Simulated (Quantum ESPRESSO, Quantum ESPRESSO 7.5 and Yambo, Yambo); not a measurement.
# WO3 (P4/nmm): G0W0 with Yambo, start to end

How does a plane-wave GW calculation on WO3 (P4/nmm) run from the first input to the gap?

Method: PBEsol and many-body steps on it, plane waves, in Quantum ESPRESSO 7.5 and Yambo 5.3.0.

The database entry behind the starting cell lists a temperature of 1200 K, so it need not match the best structure at ambient conditions.

### Step 1. The starting structure

The structure is tetragonal, space group P4/nmm (No. 129). Conventional cell: a = 5.303 Å, b = 5.303 Å, c = 3.935 Å, α = 90.00°, β = 90.00°, γ = 90.00°. W has 6 O at 1.75 to 2.18 Å nearest. Nearest to O lie 2 W at 1.89 Å. O has 2 W at 1.75 to 2.18 Å nearest. Farther neighbours and most contacts between anions are not listed.

Geometry: measured (diffraction); atoms relaxed with PBEsol. The runs that relaxed it are not among those shown. Spin-orbit coupling is left out unless a step names it.

### Step 2. Ground state

This step: Quantum ESPRESSO 7.5; DFT, PBEsol, plane waves, norm-conserving pseudopotentials.

The ground-state density comes first.

pw.in reads:

```
&control
  calculation = 'scf'
  prefix = 'x'
  outdir = 'o'
  pseudo_dir = 'pseudo'
/
&system
  ibrav = 0
  nat = 8
  ntyp = 2
  ecutwfc = 72.0
  nbnd = 40
  force_symmorphic = .true.
/
&electrons
  conv_thr = 1e-10
  electron_maxstep = 80
  mixing_beta = 0.5
/
ATOMIC_SPECIES
  W 183.84 W.upf
  O 15.999 O.upf
CELL_PARAMETERS angstrom
  5.3031000000 0.0000000000 0.0000000000
  0.0000000000 5.3031000000 0.0000000000
  0.0000000000 0.0000000000 3.9348000000
ATOMIC_POSITIONS crystal
  W 0.5000000000 0.0000000000 0.9345069665
  W 0.0000000000 0.5000000000 0.0654930335
  O 0.2500000000 0.7500000000 0.0000000000
  O 0.7500000000 0.7500000000 0.0000000000
  O 0.7500000000 0.2500000000 0.0000000000
  O 0.2500000000 0.2500000000 0.0000000000
  O 0.5000000000 0.0000000000 0.4894720583
  O 0.0000000000 0.5000000000 0.5105279417
K_POINTS automatic
  4 4 6 0 0 0
```

The run is started by

```
$ OMP_NUM_THREADS=1 mpirun -n 4 pw.x -nk 4 -in pw.in > pw.out
```

Output:

```text
Program PWSCF v.7.5 starts

     This program is part of the open-source Quantum ESPRESSO suite
     for quantum simulation of materials; please cite
         "P. Giannozzi et al., J. Phys.:Condens. Matter 21 395502 (2009);
         "P. Giannozzi et al., J. Phys.:Condens. Matter 29 465901 (2017);
         "P. Giannozzi et al., J. Chem. Phys. 152 154105 (2020);
     in publications or presentations arising from this work. More details at
     Message from routine setup:
     using ibrav=0 with symmetry is DISCOURAGED, use correct ibrav instead

     G-vector sticks info

     bravais-lattice index     =            0
     lattice parameter (alat)  =      10.0214  a.u.
     unit-cell volume          =     746.7563 (a.u.)^3
     number of atoms/cell      =            8
     number of atomic types    =            2
     number of electrons       =        64.00
     number of Kohn-Sham states=           40
     kinetic-energy cutoff     =      72.0000  Ry
     charge density cutoff     =     288.0000  Ry
     scf convergence threshold =      1.0E-10
     mixing beta               =       0.5000
     number of iterations used =            8  plain     mixing
     Exchange-correlation= PBESOL
                           (   1   4  10   8   0   0   0)

     celldm(1)=  10.021407  celldm(2)=   0.000000  celldm(3)=   0.000000
     celldm(4)=   0.000000  celldm(5)=   0.000000  celldm(6)=   0.000000

     crystal axes: (cart. coord. in units of alat)
               a(1) = (   1.000000   0.000000   0.000000 )
               a(2) = (   0.000000   1.000000   0.000000 )
               a(3) = (   0.000000   0.000000   0.741981 )

     reciprocal axes: (cart. coord. in units 2 pi/alat)
               b(1) = (  1.000000  0.000000  0.000000 )
               b(2) = (  0.000000  1.000000  0.000000 )
               b(3) = (  0.000000  0.000000  1.347743 )
     Pseudo is Norm-conserving + core correction, Zval = 14.0
     Generated using ONCVPSP code by D. R. Hamann
     Using radial grid of 1396 points,  8 beta functions with:
     Pseudo is Norm-conserving + core correction, Zval =  6.0
     Generated using ONCVPSP code by D. R. Hamann
     Using radial grid of  936 points,  5 beta functions with:
     W                14.00   183.84000     W ( 1.00)
     O                 6.00    15.99900     O ( 1.00)

      8 Sym. Ops. (no inversion) found

   Cartesian axes

     site n.     atom                  positions (alat units)
         1        W      tau(   1) = (   0.5000000   0.0000000   0.6933865  )
         2        W      tau(   2) = (   0.0000000   0.5000000   0.0485946  )
         3        O      tau(   3) = (   0.2500000   0.7500000   0.0000000  )
         4        O      tau(   4) = (   0.7500000   0.7500000   0.0000000  )
         5        O      tau(   5) = (   0.7500000   0.2500000   0.0000000  )
         6        O      tau(   6) = (   0.2500000   0.2500000   0.0000000  )
         7        O      tau(   7) = (   0.5000000   0.0000000   0.3631790  )
         8        O      tau(   8) = (   0.0000000   0.5000000   0.3788021  )

     number of k points=    24
                       cart. coord. in units 2pi/alat
        k(    1) = (   0.0000000   0.0000000   0.0000000), wk =   0.0208333
        k(    2) = (   0.0000000   0.0000000   0.2246239), wk =   0.0416667
        k(    3) = (   0.0000000   0.0000000   0.4492477), wk =   0.0416667
        k(    4) = (   0.0000000   0.0000000  -0.6738716), wk =   0.0208333
        k(    5) = (   0.0000000   0.2500000   0.0000000), wk =   0.0833333
        k(    6) = (   0.0000000   0.2500000   0.2246239), wk =   0.1666667
        k(    7) = (   0.0000000   0.2500000   0.4492477), wk =   0.1666667
        k(    8) = (   0.0000000   0.2500000  -0.6738716), wk =   0.0833333
        k(    9) = (   0.0000000  -0.5000000   0.0000000), wk =   0.0416667
        k(   10) = (   0.0000000  -0.5000000   0.2246239), wk =   0.0833333
     [... 12 further rows ...]
        k(   23) = (  -0.5000000  -0.5000000   0.4492477), wk =   0.0416667
        k(   24) = (  -0.5000000  -0.5000000  -0.6738716), wk =   0.0208333

     Dense  grid:    61689 G-vectors     FFT dimensions: (  60,  60,  45)

     Initial potential from superposition of free atoms

     starting charge      63.9990, renormalised to      64.0000
     Starting wfcs are   44 randomized atomic wfcs

     per-process dynamical memory:    80.0 Mb

     Self-consistent Calculation

     iteration #  1     ecut=    72.00 Ry     beta= 0.50

     total energy              =    -500.07471818 Ry
     estimated scf accuracy    <       3.44654562 Ry

     iteration #  2     ecut=    72.00 Ry     beta= 0.50

     total energy              =    -500.81054195 Ry
     estimated scf accuracy    <       3.36365491 Ry

     iteration #  3     ecut=    72.00 Ry     beta= 0.50

     total energy              =    -501.43802741 Ry
     estimated scf accuracy    <       0.06244186 Ry

     iteration #  4     ecut=    72.00 Ry     beta= 0.50

     total energy              =    -501.45476051 Ry
     estimated scf accuracy    <       0.02821364 Ry

     iteration #  5     ecut=    72.00 Ry     beta= 0.50

     total energy              =    -501.46013698 Ry
     estimated scf accuracy    <       0.00260979 Ry

     iteration #  6     ecut=    72.00 Ry     beta= 0.50

     total energy              =    -501.46019408 Ry
     estimated scf accuracy    <       0.00212076 Ry

     iteration #  7     ecut=    72.00 Ry     beta= 0.50

     total energy              =    -501.46029915 Ry
     estimated scf accuracy    <       0.00019565 Ry

     iteration #  8     ecut=    72.00 Ry     beta= 0.50

     total energy              =    -501.46035857 Ry
     estimated scf accuracy    <       0.00001186 Ry

     iteration #  9     ecut=    72.00 Ry     beta= 0.50

     total energy              =    -501.46035896 Ry
     estimated scf accuracy    <       0.00000379 Ry

     iteration # 10     ecut=    72.00 Ry     beta= 0.50

     total energy              =    -501.46035958 Ry
     estimated scf accuracy    <       0.00000006 Ry

     iteration # 11     ecut=    72.00 Ry     beta= 0.50

     total energy              =    -501.46035963 Ry
     estimated scf accuracy    <          6.7E-09 Ry

     iteration # 12     ecut=    72.00 Ry     beta= 0.50

     total energy              =    -501.46035963 Ry
     estimated scf accuracy    <          3.5E-09 Ry

     iteration # 13     ecut=    72.00 Ry     beta= 0.50

     End of self-consistent calculation

          k = 0.0000 0.0000 0.0000 (  7717 PWs)   bands (ev):

   -68.6889 -68.6877 -33.0167 -33.0126 -32.9899 -32.9899 -32.9135 -32.9135
   -12.3948 -11.5968 -11.5628 -11.4021 -10.3230 -10.3230  -1.2267  -0.9208
     0.3214   1.9094   1.9094   2.7127   3.0745   3.0745   3.2991   3.2991
     3.4571   4.4137   4.4137   4.5214   4.7780   4.8579   4.8579   6.0115
     6.6051   7.5189   7.5189  10.9533  10.9774  10.9774  11.5062  11.6271

          k = 0.0000 0.0000 0.2246 (  7684 PWs)   bands (ev):

   -68.6888 -68.6876 -33.0290 -33.0247 -32.9892 -32.9892 -32.9130 -32.9130
   -12.3081 -11.5587 -11.3531 -11.2412 -10.3182 -10.3182  -1.2259  -0.9205
     0.3416   1.3655   1.3655   1.7753   2.3229   2.9708   2.9708   3.3795
     3.3795   4.1534   4.6918   4.6918   4.7202   4.8604   4.8604   6.0138
     6.6093   8.1823   8.1823  11.0930  11.0930  11.5046  11.6267  12.0567

          k = 0.0000 0.0000 0.4492 (  7732 PWs)   bands (ev):

   -68.6886 -68.6874 -33.0535 -33.0487 -32.9880 -32.9880 -32.9119 -32.9119
   -12.1854 -11.5506 -10.8323 -10.7845 -10.3086 -10.3086  -1.2247  -0.9259
     0.0993   0.3826   0.4010   0.7010   0.7010   2.6645   2.6645   3.2450
     3.2450   3.8139   4.6062   4.8491   4.8491   5.4209   5.4209   6.0175
     6.6171   9.3470   9.3470  11.4359  11.4359  11.5011  11.6252  13.3099

          k = 0.0000 0.0000-0.6739 (  7740 PWs)   bands (ev):

     [... further k-points ...]

     highest occupied, lowest unoccupied level (ev):     6.0193    6.6051

!    total energy              =    -501.46035963 Ry
     estimated scf accuracy    <          8.6E-11 Ry

     The total energy is the sum of the following terms:
     one-electron contribution =    -245.98520304 Ry
     hartree contribution      =     147.28688634 Ry
     xc contribution           =    -114.86632668 Ry
     ewald contribution        =    -287.89571625 Ry

     convergence has been achieved in  13 iterations

     XML data file, charge density, pseudopotentials, collected wavefunctions

=------------------------------------------------------------------------------=
   JOB DONE.
=------------------------------------------------------------------------------=
```

Wall time 46 s (4 MPI ranks of Arm Neoverse V1, shared host); peak memory 0.54 GiB.

This step gave:

| Item | Value |
| --- | --- |
| total energy | -6822.7158 eV |
| gap | 0.5857 eV |
| k of the valence top | 0, 0, -0.5 |
| k of the conduction bottom | 0, 0, 0 |
| least direct gap | 0.5935 eV |

The gap is indirect, with the least direct gap 0.008 eV higher.

### Step 3. Bands along the symmetry lines

The cheap functional maps the bands first; the places of the edges decide which points the dearer methods must see.

pw.in reads:

```
&control
  calculation = 'bands'
  prefix = 'x'
  outdir = 'o'
  pseudo_dir = 'pseudo'
/
&system
  ibrav = 0
  nat = 8
  ntyp = 2
  ecutwfc = 72.0
  nbnd = 38
  force_symmorphic = .true.
/
&electrons
  conv_thr = 1e-9
  electron_maxstep = 80
  diago_full_acc = .true.
  diago_thr_init = 5e-6
/
ATOMIC_SPECIES
  W 183.84 W.upf
  O 15.999 O.upf
CELL_PARAMETERS angstrom
  5.3031000000 0.0000000000 0.0000000000
  0.0000000000 5.3031000000 0.0000000000
  0.0000000000 0.0000000000 3.9348000000
ATOMIC_POSITIONS crystal
  W 0.5000000000 0.0000000000 0.9345069665
  W 0.0000000000 0.5000000000 0.0654930335
  O 0.2500000000 0.7500000000 0.0000000000
  O 0.7500000000 0.7500000000 0.0000000000
  O 0.7500000000 0.2500000000 0.0000000000
  O 0.2500000000 0.2500000000 0.0000000000
  O 0.5000000000 0.0000000000 0.4894720583
  O 0.0000000000 0.5000000000 0.5105279417
K_POINTS crystal
  75
  0.00000000 0.00000000 0.00000000 1
  0.00000000 0.06250000 0.00000000 1
  0.00000000 0.12500000 0.00000000 1
  0.00000000 0.18750000 0.00000000 1
  0.00000000 0.25000000 0.00000000 1
  0.00000000 0.31250000 0.00000000 1
  0.00000000 0.37500000 0.00000000 1
  0.00000000 0.43750000 0.00000000 1
  0.00000000 0.50000000 0.00000000 1
  0.06250000 0.50000000 0.00000000 1
  0.12500000 0.50000000 0.00000000 1
  0.18750000 0.50000000 0.00000000 1
  0.25000000 0.50000000 0.00000000 1
  0.31250000 0.50000000 0.00000000 1
  0.37500000 0.50000000 0.00000000 1
  0.43750000 0.50000000 0.00000000 1
  0.50000000 0.50000000 0.00000000 1
  0.43750000 0.43750000 0.00000000 1
  0.37500000 0.37500000 0.00000000 1
  0.31250000 0.31250000 0.00000000 1
  0.25000000 0.25000000 0.00000000 1
  0.18750000 0.18750000 0.00000000 1
  0.12500000 0.12500000 0.00000000 1
  0.06250000 0.06250000 0.00000000 1
  0.00000000 0.00000000 0.00000000 1
  0.00000000 0.00000000 0.06250000 1
  0.00000000 0.00000000 0.12500000 1
  0.00000000 0.00000000 0.18750000 1
  0.00000000 0.00000000 0.25000000 1
  0.00000000 0.00000000 0.31250000 1
  0.00000000 0.00000000 0.37500000 1
  0.00000000 0.00000000 0.43750000 1
  0.00000000 0.00000000 0.50000000 1
  0.00000000 0.06250000 0.50000000 1
  0.00000000 0.12500000 0.50000000 1
  0.00000000 0.18750000 0.50000000 1
  0.00000000 0.25000000 0.50000000 1
  0.00000000 0.31250000 0.50000000 1
  0.00000000 0.37500000 0.50000000 1
  0.00000000 0.43750000 0.50000000 1
  0.00000000 0.50000000 0.50000000 1
  0.06250000 0.50000000 0.50000000 1
  0.12500000 0.50000000 0.50000000 1
  0.18750000 0.50000000 0.50000000 1
  0.25000000 0.50000000 0.50000000 1
  0.31250000 0.50000000 0.50000000 1
  0.37500000 0.50000000 0.50000000 1
  0.43750000 0.50000000 0.50000000 1
  0.50000000 0.50000000 0.50000000 1
  0.43750000 0.43750000 0.50000000 1
  0.37500000 0.37500000 0.50000000 1
  0.31250000 0.31250000 0.50000000 1
  0.25000000 0.25000000 0.50000000 1
  0.18750000 0.18750000 0.50000000 1
  0.12500000 0.12500000 0.50000000 1
  0.06250000 0.06250000 0.50000000 1
  0.00000000 0.00000000 0.50000000 1
  0.00000000 0.50000000 0.00000000 1
  0.00000000 0.50000000 0.06250000 1
  0.00000000 0.50000000 0.12500000 1
  0.00000000 0.50000000 0.18750000 1
  0.00000000 0.50000000 0.25000000 1
  0.00000000 0.50000000 0.31250000 1
  0.00000000 0.50000000 0.37500000 1
  0.00000000 0.50000000 0.43750000 1
  0.00000000 0.50000000 0.50000000 1
  0.50000000 0.50000000 0.00000000 1
  0.50000000 0.50000000 0.06250000 1
  0.50000000 0.50000000 0.12500000 1
  0.50000000 0.50000000 0.18750000 1
  0.50000000 0.50000000 0.25000000 1
  0.50000000 0.50000000 0.31250000 1
  0.50000000 0.50000000 0.37500000 1
  0.50000000 0.50000000 0.43750000 1
  0.50000000 0.50000000 0.50000000 1
```

Output:

```text
[banner, memory and clock lines left out]
Program PWSCF v.7.5 starts

     Atomic positions and unit cell read from directory:
     o/x.save/

     Message from routine setup:
     using ibrav=0 with symmetry is DISCOURAGED, use correct ibrav instead

     G-vector sticks info

     bravais-lattice index     =            0
     lattice parameter (alat)  =      10.0214  a.u.
     unit-cell volume          =     746.7563 (a.u.)^3
     number of atoms/cell      =            8
     number of atomic types    =            2
     number of electrons       =        64.00
     number of Kohn-Sham states=           38
     kinetic-energy cutoff     =      72.0000  Ry
     charge density cutoff     =     288.0000  Ry
     Exchange-correlation= PBESOL
                           (   1   4  10   8   0   0   0)

     celldm(1)=  10.021407  celldm(2)=   0.000000  celldm(3)=   0.000000
     celldm(4)=   0.000000  celldm(5)=   0.000000  celldm(6)=   0.000000

     crystal axes: (cart. coord. in units of alat)
               a(1) = (   1.000000   0.000000   0.000000 )
               a(2) = (   0.000000   1.000000   0.000000 )
               a(3) = (   0.000000   0.000000   0.741981 )

     reciprocal axes: (cart. coord. in units 2 pi/alat)
               b(1) = (  1.000000  0.000000  0.000000 )
               b(2) = (  0.000000  1.000000  0.000000 )
               b(3) = (  0.000000  0.000000  1.347743 )
     Pseudo is Norm-conserving + core correction, Zval = 14.0
     Generated using ONCVPSP code by D. R. Hamann
     Using radial grid of 1396 points,  8 beta functions with:
     Pseudo is Norm-conserving + core correction, Zval =  6.0
     Generated using ONCVPSP code by D. R. Hamann
     Using radial grid of  936 points,  5 beta functions with:
     W                14.00   183.84000     W ( 1.00)
     O                 6.00    15.99900     O ( 1.00)

      8 Sym. Ops. (no inversion) found

   Cartesian axes

     site n.     atom                  positions (alat units)
         1        W      tau(   1) = (   0.5000000   0.0000000   0.6933865  )
         2        W      tau(   2) = (   0.0000000   0.5000000   0.0485946  )
         3        O      tau(   3) = (   0.2500000   0.7500000   0.0000000  )
         4        O      tau(   4) = (   0.7500000   0.7500000   0.0000000  )
         5        O      tau(   5) = (   0.7500000   0.2500000   0.0000000  )
         6        O      tau(   6) = (   0.2500000   0.2500000   0.0000000  )
         7        O      tau(   7) = (   0.5000000   0.0000000   0.3631790  )
         8        O      tau(   8) = (   0.0000000   0.5000000   0.3788021  )

     number of k points=    75
                       cart. coord. in units 2pi/alat
        k(    1) = (   0.0000000   0.0000000   0.0000000), wk =   0.0266667
        k(    2) = (   0.0000000   0.0625000   0.0000000), wk =   0.0266667
        k(    3) = (   0.0000000   0.1250000   0.0000000), wk =   0.0266667
[...]
[... 63 further rows ...]
        k(   74) = (   0.5000000   0.5000000   0.5896377), wk =   0.0266667
        k(   75) = (   0.5000000   0.5000000   0.6738716), wk =   0.0266667

     Dense  grid:    61689 G-vectors     FFT dimensions: (  60,  60,  45)

     The potential is recalculated from file :
     o/x.save/charge-density

     Starting wfcs are   44 randomized atomic wfcs

     Band Structure Calculation

     End of band structure calculation

          k = 0.0000 0.0000 0.0000 (  7717 PWs)   bands (ev):

   -68.6888 -68.6876 -33.0167 -33.0125 -32.9898 -32.9898 -32.9135 -32.9135
   -12.3948 -11.5968 -11.5628 -11.4021 -10.3230 -10.3230  -1.2267  -0.9208
     0.3214   1.9094   1.9094   2.7127   3.0745   3.0745   3.2991   3.2991
[...]
6.6051   7.5189   7.5189  10.9535  10.9774  10.9774

          k = 0.0000 0.0625 0.0000 (  7691 PWs)   bands (ev):

[...]
6.7263   7.5557   7.5726  10.8879  10.9371  11.0400

          k = 0.0000 0.1250 0.0000 (  7687 PWs)   bands (ev):

[...]
7.0218   7.6627   7.7230  10.7715  10.8354  11.1446

[...]
k = 0.5000 0.5000 0.5896 (  7680 PWs)   bands (ev):

[...]
9.8451   9.8451  10.1276  10.1277  11.6320  11.6321

          k = 0.5000 0.5000 0.6739 (  7672 PWs)   bands (ev):

[...]
-0.5739  -0.5739   0.3866   0.3866   2.3938   2.3938   2.5267   2.5267
     3.6158   3.6158   3.9879   3.9879   4.1633   4.1633   5.6995   5.6995
     9.9249   9.9249  10.1274  10.1275  11.6769  11.6770

     XML data file, pseudopotentials, collected wavefunctions
```

The job ended after 36 s (4 MPI ranks; peak memory 0.4 GiB).

This step gave:

```
gap                        : 0.5858 eV
k of the valence top       : 0, 0, 0.5
k of the conduction bottom : 0, 0, 0
least direct gap           : 0.5936 eV
```

The gap is 0.586 eV, as in the run before at this level.

The electronic bands at the labelled points (eV, zero at the top of the highest filled band):

```tsv
point	band 29	band 30	band 31	band 32	band 33	band 34	band 35	band 36
Γ	-1.24	-1.16	-1.16	-0.01	0.59	1.50	1.50	4.93
halfway	-1.70	-1.64	-1.17	-0.28	1.79	2.03	2.20	4.37
X	-1.94	-1.94	-0.81	-0.81	3.13	3.13	3.44	3.44
halfway	-1.77	-1.77	-1.30	-1.30	2.17	2.17	3.81	3.81
M	-1.59	-1.59	-1.41	-1.41	1.64	1.64	4.11	4.11
halfway	-1.59	-1.49	-1.38	-0.70	1.58	2.61	3.31	3.31
Γ	-1.24	-1.16	-1.16	-0.01	0.59	1.50	1.50	4.93
halfway	-1.18	-0.94	-0.94	0.00	0.59	2.76	2.76	5.22
Z	-1.17	-0.29	-0.29	0.00	0.60	3.88	3.88	5.48
halfway	-1.12	-0.45	-0.37	-0.28	1.79	4.02	4.10	4.88
R	-0.87	-0.87	-0.62	-0.62	3.45	3.45	4.54	4.54
halfway	-1.39	-1.39	-0.41	-0.41	3.81	3.81	4.08	4.08
A	-1.86	-1.86	-0.32	-0.32	3.91	3.91	4.11	4.11
halfway	-0.76	-0.74	-0.66	-0.31	2.60	3.89	4.60	4.60
Z	-1.17	-0.29	-0.29	0.00	0.60	3.88	3.88	5.48
jump to X	-1.94	-1.94	-0.81	-0.81	3.13	3.13	3.44	3.44
halfway	-1.13	-1.13	-0.77	-0.77	3.40	3.40	3.85	3.85
R	-0.87	-0.87	-0.62	-0.62	3.45	3.45	4.54	4.54
jump to M	-1.59	-1.59	-1.41	-1.41	1.64	1.64	4.11	4.11
halfway	-1.69	-1.69	-0.94	-0.94	2.84	2.84	4.11	4.11
A	-1.86	-1.86	-0.32	-0.32	3.91	3.91	4.11	4.11
```

(Part 1 of 3 ends here.)

[Paths, hosts, dates, memory and timing lines, banners, echoed tables and standing remarks are left out of the program output.]

[Logs are printed without paths, hosts, clocks, repeated set-up lines and the standing remarks that a program may print on its own settings, such as how far it seeks lower states.]

[Runs of the session that timed out or met a known fault of the program may be left out.]

[Hosts, paths, dates, database ids (printed as entryN), source tags and the programs' standing remarks are cut or masked in the printed files.]
